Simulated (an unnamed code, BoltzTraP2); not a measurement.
## Band extrema and thermoelectric coefficients of CrAgO2

How do electrons and holes move in CrAgO2? Find the band edges, their curvature and the transport coefficients against doping.

Main program and level: unnamed code; DFT PBEsol+U, scalar-relativistic, plane waves, PAW.

## 1. Starting point

Symmetry: R-3m, No. 166, trigonal system. Conventional cell: a = 2.985 Å, b = 2.985 Å, c = 18.510 Å, α = 90.00°, β = 90.00°, γ = 120.00°. Nearest to Cr lie 6 O at 2.00 Å. Nearest to Ag lie 2 O at 2.07 Å. Nearest to O lie 3 Cr at 2.00 Å and 1 Ag at 2.07 Å. Farther neighbours and most contacts between anions are not listed.

## 2. A first look on a coarse mesh

A cheap first run: it tells metal from semiconductor and sets the mesh and the occupations of what follows.

File input.yaml:

```yaml
crystal:
  lattice:
    - [1.4925, 0.861695, 6.17]
    - [-1.4925, 0.861695, 6.17]
    - [0.0, -1.723391, 6.17]
  atoms:
    - { symbol: Cr, position: [0.5, 0.5, 0.5], spin: 3.0 }
    - { symbol: Ag, position: [1.0, 0.0, 0.0] }
    - { symbol: O, position: [0.1119, 0.1119, 0.1119] }
    - { symbol: O, position: [0.8881, 0.8881, 0.8881] }
kpoints:
  mp_grid: { grid: [9, 9, 9] }
hamiltonian:
  xc: pbesol
  hubbard: { sites: [{ species: Cr, l: d, u_eff: 3.7 }] }
scf:
  occupations: { method: gaussian, width: 0.1 }
  lower_state_search: "off"
output:
  forces: true
  stress: true
  eigenvalues: true
  populations: true
magnetization:
  spin_polarized: true
```

The run is started by

```bash
$ dft run input.yaml --threads 2 --pin off --max-ram 5120MiB --backend cpu --events-out ev --progress --plain --runs-dir out
```

Numbers of over 12 decimals in the logs are rounded to 6 here.

What it wrote:

```text
basis.fft_grid_basis auto: the FFT boxes are laid along the combinations [[1, 0, -1], [0, 1, -1], [0, 0, 1]] of the cell's own vectors, 2.985, 2.985 and 6.406 Å long. The dense box has 20×20×45 points. Along the cell's own vectors, as sized, it would have 45×45×45, 5.06 times as many. Of the 12 symmetry operations that the crystal satisfies within crystal.symmetry.tolerance (time reversal apart; of a slab, those that [...]
Cr: projections on atomic orbitals take those of the free atom [Ne] 3s2 3p6 3d5 4s1, of charge +0.00 (hamiltonian.pseudopotentials.projection_atoms); the dataset's partial waves leave at most 7.0e-7 of an orbital's norm unspanned inside its sphere
Ag: projections on atomic orbitals take those of the free atom [Ar 3d10] 4s2 4p6 4d10 5s1, of charge +0.00 (hamiltonian.pseudopotentials.projection_atoms); the dataset's partial waves leave at most 1.2e-5 of an orbital's norm unspanned inside its sphere
O: projections on atomic orbitals take those of the free atom [He] 2s2 2p4, of charge +0.00 (hamiltonian.pseudopotentials.projection_atoms); the dataset's partial waves leave at most 1.9e-8 of an orbital's norm unspanned inside its sphere
Engine: dft, x86_64-unknown-linux-gnu
Pseudopotentials: kind: paw
Pseudopotential: Cr, paw, valence charge 14, recommended cutoff 420 eV (normal), Cr.paw
Pseudopotential: Ag, paw, valence charge 19, recommended cutoff 420 eV (normal), Ag.paw
Pseudopotential: O, paw, valence charge 6, recommended cutoff 420 eV (normal), O.paw
Functional definition: PBEsol
  exchange = pbesol_x
  correlation = pbesol_c
Crystal: 4 atoms, lattice volume = 47.611 Å³
Basis set: ecut = 420 eV, 915 PW (Γ), FFT grids on a1−a3, a2−a3, a3, exchange–correlation on 40×40×90 points (8 copies of the dense FFT grid, shifted against one another)
Bands: 29, of which v1, the nominal top of the filled ones, is band 23 counted from 1 (22 counted from 0)
Symmetry: 12 space group operations
Space group: R-3m (ITA 166), of the structure as read, at distance tolerance 3.6e-5 Å
Magnetic group: BNS 166.97 (UNI 1327), of the structure as read, at distance tolerance 3.6e-5 Å
k-points: 85 of 729
Non-local potential: Cr, projectors of the file, l = 0: 3, l = 1: 2, l = 2: 3, l = 3: 1
Non-local potential: Ag, projectors of the file, l = 0: 3, l = 1: 2, l = 2: 2, l = 3: 1
Non-local potential: O, projectors of the file, l = 0: 2, l = 1: 2, l = 2: 1
PAW form: soft (Blöchl's): semilocal exchange-correlation on the pseudo side does not see the compensation charge
PAW frozen core: Cr, regenerated for the run's functional, and the local potential with it (the file was generated under x = pbe(κ = 0.804, μ = 0.219515), c = pbe(β = 0.066725))
PAW frozen core: Ag, regenerated for the run's functional, and the local potential with it (the file was generated under x = pbe(κ = 0.804, μ = 0.219515), c = pbe(β = 0.066725))
PAW frozen core: O, regenerated for the run's functional, and the local potential with it (the file was generated under x = pbe(κ = 0.804, μ = 0.219515), c = pbe(β = 0.066725))
PAW one-centre angular grid: Cr, 590 points (default); XC on 64 Gauss nodes
PAW one-centre angular grid: Ag, 590 points (default); XC on 64 Gauss nodes
PAW one-centre angular grid: O, 110 points (default); XC on 64 Gauss nodes
Initial density: superposition of atomic densities (chi_scale 0.1, normalization cell, long waves kept (reshape's long-wave potential 0.55 eV rms))
Starting moments: Σ|m| = 3 μB on 1 of 4 sites
Initial wavefunctions: pseudopotential atomic-orbital guess
Functional: x = pbesol(κ = 0.804, μ = 0.123457), c = pbesol(β = 0.046)
SCF iter   1: F=—  HF=-11990.407775 eV  |F-HF|=—  |Δ(HF+E_count)|=         —  Δρ=4.94e-2 (↑4.28e-2 ↓4.94e-2)  dr2=3.14e0  dr2_m=3.89e-1  M=2.981 μB ∫|m|=3.390 μB  β_m=0.30  ethr=3.10e-3  ⟨swp⟩=4.5  Hψ=16529  notcnv=0
preconditioner: auto → Kerker (q_TF=auto, 2.703 Å⁻¹)  [metal: Δε(μ)=0.012 eV  Ē_g=11.257 eV  σ=0.100 eV  W_gap=0.07  n_scr=16 (ndim 8)  ℏωp=29.0 eV  f_vac=0.000  D(μ)=0.66/eV (n_scr^D=2)]
spin=Collinear: Kerker preconditioning applied to the charge; magnetization (m = ρ↑ − ρ↓) channel mixes plain (no charge-response kernel on spin).
SCF iter   2: F=—  HF=-11990.749973 eV  |F-HF|=—  |Δ(HF+E_count)|=   3.42e-1  Δρ=3.49e-2 (↑3.27e-2 ↓3.49e-2)  dr2=1.29e0  dr2_m=2.86e-1  M=3.000 μB ∫|m|=3.398 μB  β_m=0.30  ethr=3.10e-3  ⟨swp⟩=2.0  Hψ=7338  notcnv=0  defer=171
preconditioner: auto → none  [insulator: Δε(μ)=0.514 eV  Ē_g=11.142 eV  σ=0.100 eV  W_gap=1.00  n_scr=16 (ndim 8)  ℏωp=29.0 eV  f_vac=0.000  D(μ)=0.00/eV (n_scr^D=0)  ε∞_Penn≈7.8]
SCF iter   3: F=—  HF=-11990.904771 eV  |F-HF|=—  |Δ(HF+E_count)|=   1.55e-1  Δρ=2.52e-2 (↑2.52e-2 ↓2.05e-2)  dr2=1.10e-1  dr2_m=2.06e-1  M=3.000 μB ∫|m|=3.408 μB  β_m=0.30  ethr=2.87e-3  ⟨swp⟩=2.0  Hψ=6511  notcnv=0  defer=186
SCF iter   4: F=—  HF=-11991.052063 eV  |F-HF|=—  |Δ(HF+E_count)|=   1.47e-1  Δρ=1.56e-2 (↑1.56e-2 ↓1.52e-2)  dr2=1.82e-2  dr2_m=1.00e-1  M=3.000 μB ∫|m|=3.385 μB  β_m=0.30  ethr=2.45e-4  ⟨swp⟩=2.8  Hψ=10493  notcnv=0  defer=209
Mixer restart at iter 4: flushing history
spin-set hold released at iteration 4 (the charge has settled, or the pull on large starting moments outlasts its swing): the magnetisation degrees of freedom join the quasi-Newton model from the next iteration; the mixer history was flushed
SCF iter   5: F=—  HF=-11991.146185 eV  |F-HF|=—  |Δ(HF+E_count)|=   9.41e-2  Δρ=1.07e-2 (↑9.66e-3 ↓1.07e-2)  dr2=4.37e-3  dr2_m=4.42e-2  M=3.000 μB ∫|m|=3.357 μB  β_m=0.59  ethr=4.04e-5  ⟨swp⟩=2.1  Hψ=7532  notcnv=0  defer=209
SCF iter   6: F=—  HF=-11991.292460 eV  |F-HF|=—  |Δ(HF+E_count)|=   1.46e-1  Δρ=9.19e-3 (↑9.19e-3 ↓5.28e-3)  dr2=1.61e-1  dr2_m=3.99e-3  M=3.000 μB ∫|m|=3.315 μB  β_m=0.44  ethr=9.71e-6  ⟨swp⟩=2.9  Hψ=10684  notcnv=0  defer=210
SCF iter   7: F=—  HF=-11991.263691 eV  |F-HF|=—  |Δ(HF+E_count)|=   2.88e-2  Δρ=3.54e-3 (↑3.54e-3 ↓6.05e-4)  dr2=4.76e-3  dr2_m=1.75e-3  M=3.000 μB ∫|m|=3.278 μB  β_m=0.44  ethr=9.71e-6  ⟨swp⟩=2.2  Hψ=10847  notcnv=0  defer=210
SCF iter   8: F=—  HF=-11991.263937 eV  |F-HF|=—  |Δ(HF+E_count)|=   2.46e-4  Δρ=1.67e-3 (↑1.44e-3 ↓1.67e-3)  dr2=3.23e-4  dr2_m=9.73e-4  M=3.000 μB ∫|m|=3.271 μB  β_m=0.64  ethr=9.71e-6  ⟨swp⟩=2.1  Hψ=6923  notcnv=0  defer=209
SCF iter   9: F=—  HF=-11991.265264 eV  |F-HF|=—  |Δ(HF+E_count)|=   1.33e-3  Δρ=1.14e-3 (↑1.14e-3 ↓6.62e-4)  dr2=8.55e-4  dr2_m=1.68e-4  M=3.000 μB ∫|m|=3.246 μB  β_m=0.54  ethr=7.17e-7  ⟨swp⟩=2.0  Hψ=8545  notcnv=0  defer=209
SCF iter  10: F=—  HF=-11991.265173 eV  |F-HF|=—  |Δ(HF+E_count)|=   9.11e-5  Δρ=1.71e-4 (↑1.71e-4 ↓1.35e-4)  dr2=3.91e-6  dr2_m=8.09e-6  M=3.000 μB ∫|m|=3.236 μB  β_m=0.66  ethr=7.17e-7  ⟨swp⟩=2.0  Hψ=8545  notcnv=0  defer=209
SCF iter  11: F=—  HF=-11991.265169 eV  |F-HF|=—  |Δ(HF+E_count)|=   3.81e-6  Δρ=6.01e-5 (↑6.01e-5 ↓5.28e-5)  dr2=7.83e-7  dr2_m=1.16e-6  M=3.000 μB ∫|m|=3.234 μB  β_m=0.83  ethr=8.68e-9  ⟨swp⟩=2.0  Hψ=7187  notcnv=0  defer=209
iter 12 did not close the SCF: its close was put off for a magnetic moment that had not settled (scf_convergence_deferred on its scf_iter line)
SCF iter  12: F=-11991.265170 eV  HF=-11991.265170 eV  |F-HF|=5.57e-8  |Δ(HF+E_count)|=   7.61e-7  Δρ=1.60e-5 (↑1.60e-5 ↓5.96e-6)  dr2=7.99e-8  dr2_m=3.78e-8  M=3.000 μB ∫|m|=3.233 μB  β_m=0.82  ethr=2.22e-10  ⟨swp⟩=7.4  Hψ=21185  notcnv=0
iter 13 met the thresholds in force, and the SCF goes on: an eigenvalue changes by 0.12 meV, over its tolerance of 0.06 meV (output.eigenvalues, Limitations)
SCF iter  13: F=-11991.265170 eV  HF=-11991.265170 eV  |F-HF|=9.21e-9  |Δ(HF+E_count)|=   7.95e-9  Δρ=4.38e-6 (↑1.74e-6 ↓4.38e-6)  dr2=1.25e-8  dr2_m=2.66e-9  M=3.000 μB ∫|m|=3.233 μB  β_m=0.78  ethr=1.78e-10  ⟨swp⟩=2.0  Hψ=15188  notcnv=0
SCF iter  14: F=-11991.265170 eV  HF=-11991.265170 eV  |F-HF|=2.73e-11  |Δ(HF+E_count)|=   2.20e-9  Δρ=6.30e-7 (↑6.30e-7 ↓4.59e-7)  dr2=1.24e-10  dr2_m=9.22e-11  M=3.000 μB ∫|m|=3.233 μB  ethr=2.78e-11  ⟨swp⟩=1.1  Hψ=13309  notcnv=0
SCF 1 converged in 14 iterations: F = -11991.265170 eV  dr2 = 1.24e-10
  greatest PAW one-centre occupation: 1.001 electrons in one spin orbital (limit 2), on the Ag atom at site 1 (counted from 0), in its partial waves of l = 0
SCF converged after 14 iterations
an eigenvalue changed by more than its tolerance at an iteration that met the thresholds in force, so the SCF went on 1 time: the last check found none over its tolerance
Magnetization: 3.0000 μB (24.0000 up, 21.0000 down)
Absolute magnetization: 3.2362 μB (∫|ρ↑−ρ↓|, with the PAW one-centre terms)
Spin contamination: 0.0383 ħ² per cell (⟨S²⟩ above its minimum at these occupations)
Per-site moments (μB) at R_I (Å): [(2.496234, 0.824765), (0.00140928, 0.854398), (-0.045805, 0.824765), (-0.045805, 0.824765)]
Free energy (F): -11991.265170 eV
Harris-Foulkes:  -11991.265170 eV  (|F-HF|=2.73e-11)
Internal energy: -11991.265170 eV  (E = F + TS)
E sigma→0 (E₀):  -11991.265170 eV
Fermi energy:    12.881215 eV
--- Per-component energies (eV) ---
  E_band       = -517.771840
  E_kinetic    = 1215.522382
  E_local      = -4604.494972  (includes V_loc(G=0)·N_el)
  E_nonlocal   = 262.462509
  E_hartree    = 1964.678628
  E_xc         = -465.458848
  E_vxc        = -595.575747  (∫ρ·V_xc dr)
  E_hubbard    = 1.959686  (on-site DFT+U / exact-exchange correction)
  E_vhub       = -4.102594  (the Hubbard potential's part of the band-sum identity)
  E_paw        = -5307.225613  (= ΣΔE_a)
  E_vpaw       = -720.945723  (= ΣTr[D̂ρ^β])
  E_aug_tail   = 0.005470  (compensation charges beyond the density's cutoff)
  E_ewald      = -5059.267727
  E_core_change = 0.553314  (= ΣΔE_core)
  E_smearing   = -0.000000  (= −TS)
  E_closure    = 0.000000  (closes the sum)
  Σ components = -11991.265170   (vs F -11991.265170, Δ=0.00e0)
--- Forces (eV/Å), atoms counted from 1 ---
  atom   1  Cr    -0.00000000     0.00000000     0.00000000
  atom   2  Ag     0.00000000     0.00000000     0.00000000
  atom   3  O      0.00000000    -0.00000001     0.30290790
  atom   4  O      0.00000000     0.00000001    -0.30290790
  max |Σ_I F_I| component: 9.25e-18 eV/Å
--- Stress (GPa, compression-positive) ---
        0.118845       0.000000       0.000000
        0.000000       0.118845       0.000000
        0.000000       0.000000      -2.179622
  P = ⅓ Tr σ = -0.6473 GPa (-6.473 kbar)
--- Band table (eV; the first three rows and the last of 170) ---
  k-point 0 ↑: bands = [... 19 lower, 10.1391, 10.1391, 10.3845, 10.3845, 10.4961, 14.1878, 15.7905, 15.7905, ... 2 higher]
  k-point 1 ↑: bands = [... 19 lower, 9.5931, 9.6492, 10.4917, 10.6819, 10.8711, 14.3835, 15.4567, 15.7326, ... 2 higher]
  k-point 2 ↑: bands = [... 19 lower, 9.3902, 9.8907, 10.6023, 10.9110, 11.1795, 14.5604, 15.1493, 15.6303, ... 2 higher]
  k-point 84 ↓: bands = [... 19 lower, 10.6853, 10.8838, 15.0681, 15.9740, 16.1424, 16.6470, 17.4063, 17.4252, ... 2 higher]
Occupation matrices written to <dir>
--- Löwdin populations: 4 sites ---
  site symbol       q [e]    m [muB]
     0     Cr     12.7348     2.9980
     1     Ag     18.4639     0.0396
     2      O      6.8016    -0.0421
     3      O      6.8016    -0.0421
  spilling = 0.004403 (of n_electrons = 45.000000)
```

It took 5 s on 2 threads of AMD EPYC 9R45, shared host; peak memory 0.61 GiB.

Numbers from this step:

- free energy: -11991.2652 eV
- magnetization: 3.000 μB
- absolute magnetization: 3.236 μB
- site moments: 2.496, 0.001409, -0.04580, -0.04580 μB
- pressure: -0.6473 GPa
- energy per atom: -2997.8163 eV
- volume per atom: 11.90 Å³
- gap by spin: 1.626, 1.940 eV
- VBM k: 0.1111, 0.4444, -0.3333
- CBM k: 0, 0, 0
- gap on the ground-state mesh: 1.606 eV
- direct gap on the ground-state mesh: 2.347 eV

Site moment by atom:

```
atom  site moment (μB)
 Cr1              2.50
 Ag2              0.00
  O3             -0.05
  O4             -0.05
```

Force by atom:

| atom | x (eV/Å) | y (eV/Å) | z (eV/Å) | size |
| --- | --- | --- | --- | --- |
| Cr1 | 0.000 | 0.000 | 0.000 | 0.000 |
| Ag2 | 0.000 | 0.000 | 0.000 | 0.000 |
| O3 | 0.000 | 0.000 | 0.303 | 0.303 |
| O4 | 0.000 | 0.000 | -0.303 | 0.303 |

The cell starts near rest (-0.6 GPa), and the mesh shows a gap of 1.61 eV.

[end of part 1 of 4]

[Launcher and loader lines and one remark on files are left out of these logs.]

[Logs are printed without paths, hosts, clocks, repeated set-up lines and the standing remarks that a program may print on its own settings, such as how far it seeks lower states.]

[Hosts, paths, dates, database ids (printed as entryN), source tags and the programs' standing remarks are cut or masked in the printed files.]
